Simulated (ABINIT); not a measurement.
# One-shot and iterated GW across 7 crystals

How far do iterated schemes move the gap beyond G0W0, and is the step the same for all crystals?

Gaps and energies not marked as measured are computed: ABINIT 10.8.3, plane waves, norm-conserving files.

The database entry behind the starting cell differs from later determinations by our own check (c about 1 % long), so it need not match the best structure at ambient conditions.

**1. Method**

Loops that did not settle are left out of this table. Each loop was run until the gap settled to 0.01 to 0.02 eV. evGW0 updates the levels in G alone, evGW those in G and W, QSGW levels and orbitals. Where a scheme ran at other bands or cutoff, its change from its own G0W0 step is added to the G0W0 column.

One of the inputs, for PbO (P4/nmm):

```
acell 3*1.0 Angstrom
rprim 
  3.974800000000 0.000000000000 0.000000000000
  0.000000000000 3.974800000000 0.000000000000
  0.000000000000 0.000000000000 5.022700000000
ntypat 2
znucl 82 8
natom 4
typat 1 1 2 2
xred 
  0.000000000000 0.500000000000 0.238514000000
  0.500000000000 0.000000000000 0.761486000000
  0.000000000000 0.000000000000 0.000000000000
  0.500000000000 0.500000000000 0.000000000000
pp_dirpath "pseudos"
pseudos "Pb.upf, O.upf"
ecut 42
ngkpt 4 4 2
nshiftk 1
shiftk 0 0 0
kptopt 1
chksymbreak 0
istwfk *1
occopt 1
irdwfk 1
optdriver 4
nband 87
gwcalctyp 0
ecutsigx 42
symsigma 1
nkptgw 2
kptgw 
  0.0000000000 0.0000000000 0.0000000000
  0.5000000000 0.5000000000 0.0000000000
bdgw 
  26 30
  27 30
ecuteps 4
irdscr 1
ppmodel 1
indata_prefix "in"
outdata_prefix "out"
tmpdata_prefix "tmp"
```

**2. The crystals**

| crystal | space group | atoms | Å³/atom | start | mesh | bands | screening cutoff (eV) |
| --- | --- | --- | --- | --- | --- | --- | --- |
| PbO (P4/nmm) | P4/nmm | 4 | 19.8 | PBE | 4×4×2 | 87 | 108.8 |
| NbAgO3 (Pm-3m) | Pm-3m | 5 | 13.0 | LDA | 2×2×2 | 51 | 87.1 |
| KCl (Sylvite) | Fm-3m | 2 | 31.2 | PBE | 4×4×4 | 55 | 108.8 |
| GaN (P6_3mc) | P6_3mc | 4 | 11.4 | PBE | 3×3×2 | 81 | 130.6 |
| AlN (P6_3mc) | P6_3mc | 4 | 10.5 | PBE | 3×3×4 | 75 | 136.1 |
| P2Ru (Pnnm) | Pnnm | 6 | 14.4 | LDA | 2×2×4 | 131 | 130.6 |
| SnSe2 (P-3m1) | P-3m1 | 3 | 25.7 | PBE | 3×3×2 | 124 | 108.8 |

**3. Gaps on the mesh**

In eV.

| crystal | start | G0W0 | QSGW |
| --- | --- | --- | --- |
| PbO (P4/nmm) | 1.17 | 1.20 | 1.76 |
| NbAgO3 (Pm-3m) | 1.31 | 2.64 | 2.54 |
| KCl (Sylvite) | 5.19 | 7.90 | 9.20 |
| GaN (P6_3mc) | 1.92 | 2.60 | 3.08 |
| AlN (P6_3mc) | 4.22 | 5.36 | 6.15 |
| P2Ru (Pnnm) | 0.46 | 0.84 | 1.13 |
| SnSe2 (P-3m1) | 1.10 | 1.67 | 1.82 |

**4. Differences**

| treatment | crystals | mean change from G0W0 (eV) | least | most | mean change (% of the gap) |
| --- | --- | --- | --- | --- | --- |
| QSGW | 7 | +0.49 | −0.10 | +1.30 | +19 |

**5. Outcome**

```yaml
crystals: 7
against_g0w0: QSGW, +0.49 eV on average
```

In words: Against G0W0 the mean changes are +0.49 eV (QSGW). Updating W usually weakens the screening, since the gap it sees is wider. Relative to its gap, PbO (P4/nmm) responds most to QSGW: +0.56 eV on 1.20 eV. For QSGW the change grows with the gap (correlation 0.80). Vertex terms are left out. For GaN, NbAgO3, P2Ru, PbO and SnSe2: the many-body steps are scalar-relativistic: spin-orbit coupling is not in them. For PbO: where an edge is built on 6p states of lead, bismuth or thallium, scalar-relativistic gaps usually stand too wide, by a few tenths to over one eV. In the updated screening the q = 0 part is built from Kohn-Sham bands under a rigid shift, the other q from the quasiparticle levels. For NbAgO3: a d shell, filled or nearly so, lies near the gap. One-shot GW converges very slowly in bands there, not always from below, and on a semilocal start the gap tends to come out low; starts rich in exact exchange can overshoot instead.

Measured cost of this study's runs, whether or not they are used above (ABINIT), on shared hosts:

| run | level | formula | atoms | k-mesh | cutoff | bands | screening cutoff | frequencies | hardware | runs | wall time |
| --- | --- | --- | --- | --- | --- | --- | --- | --- | --- | --- | --- |
| SCF | PBE | SnSe2; GaN; KCl | 2 to 4 | 6×6×4 to 6×6×6 | 33 Ha to 48 Ha | – | – | – | 4 MPI ranks of Arm Neoverse V1 | 3 | 11 to 88 s each |
| bands | PBE | SnSe2; GaN; KCl | 2 to 4 | – | 33 Ha to 48 Ha | – | – | – | 4 MPI ranks of Arm Neoverse V1 | 3 | 21 to 70 s each |
| states at fixed density | PBE | SnSe2; GaN; KCl | 2 to 4 | 3×3×2 to 4×4×4 | 33 Ha to 48 Ha | 59 to 136 | – | – | 4 MPI ranks of Arm Neoverse V1 | 3 | 15 to 70 s each |
| screening | PBE | SnSe2; GaN; KCl | 2 to 4 | 3×3×2 to 4×4×4 | 33 Ha to 48 Ha | 55 to 124 | 4 Ha | plasmon pole | 4 MPI ranks of Arm Neoverse V1 | 3 | 11 to 45 s each |
| G0W0 self-energy | PBE | SnSe2; GaN; KCl | 2 to 4 | 3×3×2 to 4×4×4 | 33 Ha to 48 Ha | 55 to 124 | 4 Ha | plasmon pole | 4 MPI ranks of Arm Neoverse V1 | 3 | 3.2 to 6.2 s each |
| QSGW self-energy, one cycle | PBE | SnSe2; GaN; KCl | 2 to 4 | 3×3×2 to 4×4×4 | 33 Ha to 48 Ha | 55 to 124 | 4 Ha | plasmon pole | 4 MPI ranks of Arm Neoverse V1 | 17 | 24 s to 2.4 min each |
| screening, one cycle | PBE | SnSe2; GaN; KCl | 2 to 4 | 3×3×2 to 4×4×4 | 33 Ha to 48 Ha | 55 to 124 | 4 Ha | plasmon pole | 4 MPI ranks of Arm Neoverse V1 | 28 | 3.8 to 26 s each |
| SCF | PBE | SnSe2 | 3 | 6×6×4 | 48 Ha | – | – | – | 4 MPI ranks of Arm Neoverse N1 | 1 | 2.6 min |
| bands | PBE | SnSe2 | 3 | – | 48 Ha | – | – | – | 4 MPI ranks of Arm Neoverse N1 | 1 | 3.2 min |
| states at fixed density | PBE | SnSe2 | 3 | 3×3×2 | 48 Ha | 136 | – | – | 4 MPI ranks of Arm Neoverse N1 | 1 | 1.7 min |
| screening | PBE | SnSe2 | 3 | 3×3×2 | 48 Ha | 124 | 4 Ha | plasmon pole | 4 MPI ranks of Arm Neoverse N1 | 1 | 79 s |
| G0W0 self-energy | PBE | SnSe2 | 3 | 3×3×2 | 48 Ha | 124 | 4 Ha | plasmon pole | 4 MPI ranks of Arm Neoverse N1 | 1 | 9.6 s |
| QSGW self-energy, one cycle | PBE | SnSe2 | 3 | 3×3×2 | 48 Ha | 124 | 4 Ha | plasmon pole | 4 MPI ranks of Arm Neoverse N1 | 6 | 3.2 min each |
| screening, one cycle | PBE | SnSe2 | 3 | 3×3×2 | 48 Ha | 124 | 4 Ha | plasmon pole | 4 MPI ranks of Arm Neoverse N1 | 10 | 38 to 46 s each |
| SCF | LDA | P2Ru | 6 | 4×4×8 | 40 Ha | – | – | – | 8 MPI ranks of AMD EPYC 9R45 (Zen 5) | 1 | 31 s |
| bands | LDA | P2Ru | 6 | – | 40 Ha | – | – | – | 8 MPI ranks of AMD EPYC 9R45 (Zen 5) | 1 | 38 s |
| states at fixed density | LDA | P2Ru | 6 | 2×2×4 | 40 Ha | 99 | – | – | 8 MPI ranks of AMD EPYC 9R45 (Zen 5) | 1 | 23 s |
| screening | LDA | P2Ru | 6 | 2×2×4 | 40 Ha | 91 | 4 Ha | plasmon pole | 8 MPI ranks of AMD EPYC 9R45 (Zen 5) | 1 | 25 s |
| G0W0 self-energy | LDA | P2Ru | 6 | 2×2×4 | 40 Ha | 91 | 4 Ha | plasmon pole | 8 MPI ranks of AMD EPYC 9R45 (Zen 5) | 1 | 5.2 s |
| QSGW self-energy, one cycle | LDA | P2Ru | 6 | 2×2×4 | 40 Ha | 91 | 4 Ha | plasmon pole | 8 MPI ranks of AMD EPYC 9R45 (Zen 5) | 5 | 50 to 53 s each |
| screening, one cycle | LDA | P2Ru | 6 | 2×2×4 | 40 Ha | 91 | 4 Ha | plasmon pole | 8 MPI ranks of AMD EPYC 9R45 (Zen 5) | 8 | 11 to 16 s each |
| SCF | LDA | P2Ru | 6 | 4×4×8 | 40 Ha | – | – | – | 4 MPI ranks of Arm Neoverse V1 | 1 | 2 min |
| bands | LDA | P2Ru | 6 | – | 40 Ha | – | – | – | 4 MPI ranks of Arm Neoverse V1 | 1 | 2.2 min |
| states at fixed density | LDA | P2Ru | 6 | 2×2×4 | 40 Ha | 143 | – | – | 4 MPI ranks of Arm Neoverse V1 | 1 | 2 min |
| screening | LDA | P2Ru | 6 | 2×2×4 | 40 Ha | 131 | 4.8 Ha | plasmon pole | 4 MPI ranks of Arm Neoverse V1 | 1 | 3.3 min |
| G0W0 self-energy | LDA | P2Ru | 6 | 2×2×4 | 40 Ha | 131 | 4.8 Ha | plasmon pole | 4 MPI ranks of Arm Neoverse V1 | 1 | 30 s |
| evGW0 self-energy, one cycle | LDA | P2Ru | 6 | 2×2×4 | 40 Ha | 131 | 4.8 Ha | plasmon pole | 4 MPI ranks of Arm Neoverse V1 | 5 | 11 to 12 min each |
| screening, one cycle | LDA | P2Ru | 6 | 2×2×4 | 40 Ha | 131 | 4.8 Ha | plasmon pole | 4 MPI ranks of Arm Neoverse V1 | 4 | 66 s to 2.1 min each |
| evGW self-energy, one cycle | LDA | P2Ru | 6 | 2×2×4 | 40 Ha | 131 | 4.8 Ha | plasmon pole | 4 MPI ranks of Arm Neoverse V1 | 2 | 11 min each |
| SCF | PBE | AlN | 4 | 6×6×4 | 36 Ha | – | – | – | 8 MPI ranks of Arm Neoverse V1 | 1 | 5.3 s |
| bands | PBE | AlN | 4 | – | 36 Ha | – | – | – | 8 MPI ranks of Arm Neoverse V1 | 1 | 7.3 s |
| states at fixed density | PBE | AlN | 4 | 3×3×4 | 36 Ha | 83 | – | – | 8 MPI ranks of Arm Neoverse V1 | 1 | 34 s |
| screening | PBE | AlN | 4 | 3×3×4 | 36 Ha | 75 | 5 Ha | plasmon pole | 8 MPI ranks of Arm Neoverse V1 | 1 | 5.9 s |
| G0W0 self-energy | PBE | AlN | 4 | 3×3×4 | 36 Ha | 75 | 5 Ha | plasmon pole | 8 MPI ranks of Arm Neoverse V1 | 1 | 2.7 s |
| QSGW self-energy, one cycle | PBE | AlN | 4 | 3×3×4 | 36 Ha | 75 | 5 Ha | plasmon pole | 8 MPI ranks of Arm Neoverse V1 | 6 | 35 s each |
| screening, one cycle | PBE | AlN | 4 | 3×3×4 | 36 Ha | 75 | 5 Ha | plasmon pole | 8 MPI ranks of Arm Neoverse V1 | 10 | 3.3 to 4.8 s each |
| SCF | PBE | GaN; PbO | 4 | 6×6×4 | 42 Ha to 45 Ha | – | – | – | 4 MPI ranks of Arm Neoverse V2 | 2 | 36 s to 1.7 min each |
| bands | PBE | GaN; PbO | 4 | – | 42 Ha to 45 Ha | – | – | – | 4 MPI ranks of Arm Neoverse V2 | 2 | 48 to 88 s each |
| states at fixed density | PBE | GaN; PbO | 4 | 3×3×2 to 4×4×2 | 42 Ha to 45 Ha | 89 to 95 | – | – | 4 MPI ranks of Arm Neoverse V2 | 2 | 18 to 60 s each |
| screening | PBE | GaN; PbO | 4 | 3×3×2 to 4×4×2 | 42 Ha to 45 Ha | 81 to 87 | 4 Ha to 4.8 Ha | plasmon pole | 4 MPI ranks of Arm Neoverse V2 | 2 | 14 to 88 s each |
| G0W0 self-energy | PBE | GaN; PbO | 4 | 3×3×2 to 4×4×2 | 42 Ha to 45 Ha | 81 to 87 | 4 Ha to 4.8 Ha | plasmon pole | 4 MPI ranks of Arm Neoverse V2 | 2 | 3.2 to 9.3 s each |
| evGW0 self-energy, one cycle | PBE | GaN | 4 | 3×3×2 | 45 Ha | 81 | 4.8 Ha | plasmon pole | 4 MPI ranks of Arm Neoverse V2 | 3 | 23 to 24 s each |
| screening, one cycle | PBE | GaN; PbO | 4 | 3×3×2 to 4×4×2 | 42 Ha to 45 Ha | 81 to 87 | 4 Ha to 4.8 Ha | plasmon pole | 4 MPI ranks of Arm Neoverse V2 | 20 | 7.8 to 67 s each |
| evGW self-energy, one cycle | PBE | GaN | 4 | 3×3×2 | 45 Ha | 81 | 4.8 Ha | plasmon pole | 4 MPI ranks of Arm Neoverse V2 | 3 | 24 s each |
| SCF | LDA | NbAgO3 | 5 | 6×6×6 | 39 Ha | – | – | – | 4 MPI ranks of Arm Neoverse V2 | 1 | 40 s |
| bands | LDA | NbAgO3 | 5 | – | 39 Ha | – | – | – | 4 MPI ranks of Arm Neoverse V2 | 1 | 46 s |
| states at fixed density | LDA | NbAgO3 | 5 | 2×2×2 | 39 Ha | 55 | – | – | 4 MPI ranks of Arm Neoverse V2 | 1 | 7.8 s |
| screening | LDA | NbAgO3 | 5 | 2×2×2 | 39 Ha | 51 | 3.2 Ha | plasmon pole | 4 MPI ranks of Arm Neoverse V2 | 1 | 5.4 s |
| G0W0 self-energy | LDA | NbAgO3 | 5 | 2×2×2 | 39 Ha | 51 | 3.2 Ha | plasmon pole | 4 MPI ranks of Arm Neoverse V2 | 1 | 4.2 s |
| QSGW self-energy, one cycle | LDA | NbAgO3 | 5 | 2×2×2 | 39 Ha | 51 | 3.2 Ha | plasmon pole | 4 MPI ranks of Arm Neoverse V2 | 6 | 12 s each |
| screening, one cycle | LDA | NbAgO3 | 5 | 2×2×2 | 39 Ha | 51 | 3.2 Ha | plasmon pole | 4 MPI ranks of Arm Neoverse V2 | 10 | 3.3 to 5.4 s each |
| QSGW self-energy, one cycle | PBE | PbO | 4 | 4×4×2 | 42 Ha | 87 | 4 Ha | plasmon pole | 4 MPI ranks of Arm Neoverse V2 | 8 | 2.9 to 3.4 min each |
| SCF | PBE | PbO | 4 | 6×6×4 | 42 Ha | – | – | – | 4 MPI ranks of Intel Xeon Platinum 8488C (Sapphire Rapids) | 1 | 87 s |
| bands | PBE | PbO | 4 | – | 42 Ha | – | – | – | 4 MPI ranks of Intel Xeon Platinum 8488C (Sapphire Rapids) | 1 | 77 s |
| states at fixed density | PBE | PbO | 4 | 4×4×2 | 42 Ha | 66 | – | – | 4 MPI ranks of Intel Xeon Platinum 8488C (Sapphire Rapids) | 1 | 34 s |
| screening | PBE | PbO | 4 | 4×4×2 | 42 Ha | 60 | 3.2 Ha | plasmon pole | 4 MPI ranks of Intel Xeon Platinum 8488C (Sapphire Rapids) | 1 | 44 s |
| G0W0 self-energy | PBE | PbO | 4 | 4×4×2 | 42 Ha | 60 | 3.2 Ha | plasmon pole | 4 MPI ranks of Intel Xeon Platinum 8488C (Sapphire Rapids) | 1 | 8.2 s |
| QSGW self-energy, one cycle | PBE | PbO | 4 | 4×4×2 | 42 Ha | 60 | 3.2 Ha | plasmon pole | 4 MPI ranks of Intel Xeon Platinum 8488C (Sapphire Rapids) | 8 | 2.8 to 3 min each |
| screening, one cycle | PBE | PbO | 4 | 4×4×2 | 42 Ha | 60 | 3.2 Ha | plasmon pole | 4 MPI ranks of Intel Xeon Platinum 8488C (Sapphire Rapids) | 14 | 17 to 30 s each |
| SCF | PBE | PbO | 4 | 6×6×4 | 42 Ha | – | – | – | 8 MPI ranks of AMD EPYC 9R45 (Zen 5) | 1 | 26 s |
| bands | PBE | PbO | 4 | – | 42 Ha | – | – | – | 8 MPI ranks of AMD EPYC 9R45 (Zen 5) | 1 | 23 s |
| states at fixed density | PBE | PbO | 4 | 4×4×2 | 42 Ha | 111 | – | – | 8 MPI ranks of AMD EPYC 9R45 (Zen 5) | 1 | 30 s |
| screening | PBE | PbO | 4 | 4×4×2 | 42 Ha | 101 | 3.9 Ha | plasmon pole | 8 MPI ranks of AMD EPYC 9R45 (Zen 5) | 1 | 27 s |
| G0W0 self-energy | PBE | PbO | 4 | 4×4×2 | 42 Ha | 101 | 3.9 Ha | plasmon pole | 8 MPI ranks of AMD EPYC 9R45 (Zen 5) | 1 | 5.4 s |
| evGW0 self-energy, one cycle | PBE | PbO | 4 | 4×4×2 | 42 Ha | 101 | 3.9 Ha | plasmon pole | 8 MPI ranks of AMD EPYC 9R45 (Zen 5) | 4 | 79 to 80 s each |
| screening, one cycle | PBE | PbO | 4 | 4×4×2 | 42 Ha | 101 | 3.9 Ha | plasmon pole | 8 MPI ranks of AMD EPYC 9R45 (Zen 5) | 6 | 9.3 to 19 s each |
| evGW self-energy, one cycle | PBE | PbO | 4 | 4×4×2 | 42 Ha | 101 | 3.9 Ha | plasmon pole | 8 MPI ranks of AMD EPYC 9R45 (Zen 5) | 3 | 79 s each |
| SCF | PBE | PbO | 4 | 6×6×4 | 42 Ha | – | – | – | 8 MPI ranks of Intel Xeon 6975P-C (Granite Rapids) | 1 | 50 s |
| bands | PBE | PbO | 4 | – | 42 Ha | – | – | – | 8 MPI ranks of Intel Xeon 6975P-C (Granite Rapids) | 1 | 41 s |
| states at fixed density | PBE | PbO | 4 | 4×4×2 | 42 Ha | 136 | – | – | 8 MPI ranks of Intel Xeon 6975P-C (Granite Rapids) | 1 | 73 s |
| screening | PBE | PbO | 4 | 4×4×2 | 42 Ha | 124 | 4.8 Ha | plasmon pole | 8 MPI ranks of Intel Xeon 6975P-C (Granite Rapids) | 1 | 99 s |
| G0W0 self-energy | PBE | PbO | 4 | 4×4×2 | 42 Ha | 124 | 4.8 Ha | plasmon pole | 8 MPI ranks of Intel Xeon 6975P-C (Granite Rapids) | 1 | 12 s |
| evGW0 self-energy, one cycle | PBE | PbO | 4 | 4×4×2 | 42 Ha | 124 | 4.8 Ha | plasmon pole | 8 MPI ranks of Intel Xeon 6975P-C (Granite Rapids) | 3 | 2.7 to 3.2 min each |
| screening, one cycle | PBE | PbO | 4 | 4×4×2 | 42 Ha | 124 | 4.8 Ha | plasmon pole | 8 MPI ranks of Intel Xeon 6975P-C (Granite Rapids) | 6 | 28 to 80 s each |
| evGW self-energy, one cycle | PBE | PbO | 4 | 4×4×2 | 42 Ha | 124 | 4.8 Ha | plasmon pole | 8 MPI ranks of Intel Xeon 6975P-C (Granite Rapids) | 3 | 3.2 to 4 min each |
| SCF | PBE | PbO | 4 | 6×6×4 | 42 Ha | – | – | – | 8 MPI ranks of Arm Neoverse N1 | 1 | 96 s |
| bands | PBE | PbO | 4 | – | 42 Ha | – | – | – | 8 MPI ranks of Arm Neoverse N1 | 1 | 81 s |
| states at fixed density | PBE | PbO | 4 | 4×4×2 | 42 Ha | 95 | – | – | 8 MPI ranks of Arm Neoverse N1 | 1 | 72 s |
| screening | PBE | PbO | 4 | 4×4×2 | 42 Ha | 87 | 4 Ha | plasmon pole | 8 MPI ranks of Arm Neoverse N1 | 1 | 99 s |
| G0W0 self-energy | PBE | PbO | 4 | 4×4×2 | 42 Ha | 87 | 4 Ha | plasmon pole | 8 MPI ranks of Arm Neoverse N1 | 1 | 11 s |
| QSGW self-energy, one cycle | PBE | PbO | 4 | 4×4×2 | 42 Ha | 87 | 4 Ha | plasmon pole | 8 MPI ranks of Arm Neoverse N1 | 8 | 4.2 to 5.8 min each |
| screening, one cycle | PBE | PbO | 4 | 4×4×2 | 42 Ha | 87 | 4 Ha | plasmon pole | 8 MPI ranks of Arm Neoverse N1 | 14 | 29 s to 1.8 min each |

Each time is that of one step. Some steps read the files of earlier runs, which need not all be listed here.

[Logs are printed without paths, hosts, clocks, repeated set-up lines and the standing remarks that a program may print on its own settings, such as how far it seeks lower states.]

[Left out beforehand: crystals with runaway screening, known faults of the files or negative or very small gaps, and measured values struck by readers.]

[Hosts, paths, dates, database ids (printed as entryN), source tags and the programs' standing remarks are cut or masked in the printed files.]
